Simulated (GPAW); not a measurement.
An input for GPAW 26.7.0 (H6PbCBr3N (Pm)):

```python
import json
import numpy as np
from gpaw.mpi import world
from ase import Atoms
from gpaw import GPAW, PW, FermiDirac

atoms = Atoms(['H', 'H', 'H', 'H', 'H', 'H', 'Pb', 'C', 'Br', 'Br', 'Br', 'N'],
    cell=[[6.0385310000, 0.0000000000, 0.0000000000],
      [0.0000000000, 6.0596800000, 0.0000000000],
      [-0.0076790000, 0.0000000000, 6.1281740000]],
    scaled_positions=[[0.2182580000, 0.8621010000, 0.9681900000],
      [0.1777860000, 0.0000000000, 0.1986360000],
      [0.8250950000, 0.8519440000, 0.0616190000],
      [0.8693410000, 0.0000000000, 0.8117150000],
      [0.8250950000, 0.1480560000, 0.0616190000],
      [0.2182580000, 0.1378990000, 0.9681900000],
      [0.4752660000, 0.5000000000, 0.4779940000],
      [0.8973110000, 0.0000000000, 0.9885200000],
      [0.4300280000, 0.5000000000, 0.9727480000],
      [0.4348520000, 0.0000000000, 0.5127080000],
      [0.9665380000, 0.5000000000, 0.4407360000],
      [0.1406060000, 0.0000000000, 0.0324650000]],
    pbc=(True, True, True))
calc = GPAW(mode=PW(600),
    xc='LDA',
    kpts={'size': (4, 4, 4), 'gamma': True},
    occupations=FermiDirac(0.001),
    nbands=-12,
    convergence={'density': 1e-6, 'bands': -3},
    maxiter=100,
    txt='gs.txt')
atoms.calc = calc
res = {'energy': atoms.get_potential_energy()}
kpts = calc.get_ibz_k_points()
res['kpts'] = kpts
res['eigenvalues'] = [calc.get_eigenvalues(kpt=k) for k in range(len(kpts))]
res['n_electrons'] = calc.get_number_of_electrons()
calc.write('gs.gpw')

if world.rank == 0:
    with open('result.json', 'w') as f:
        json.dump(res, f, default=lambda x: x.tolist())
```

```sh
mpirun -n 8 gpaw python run.py
```

Question: How long will it take on 8 MPI ranks of AMD EPYC 7R43, shared host, and how much memory?

It took 78 s; on shared hardware allow 39 s to 2.6 min. Peak host memory was 2.2 GiB.

[Paths, hosts, dates, memory and timing lines, banners, echoed tables and standing remarks are left out of the program output.]

[Logs are printed without paths, hosts, clocks, repeated set-up lines and the standing remarks that a program may print on its own settings, such as how far it seeks lower states.]

[Runs of the session that timed out or met a known fault of the program may be left out.]

[Hosts, paths, dates, database ids (printed as entryN), source tags and the programs' standing remarks are cut or masked in the printed files.]
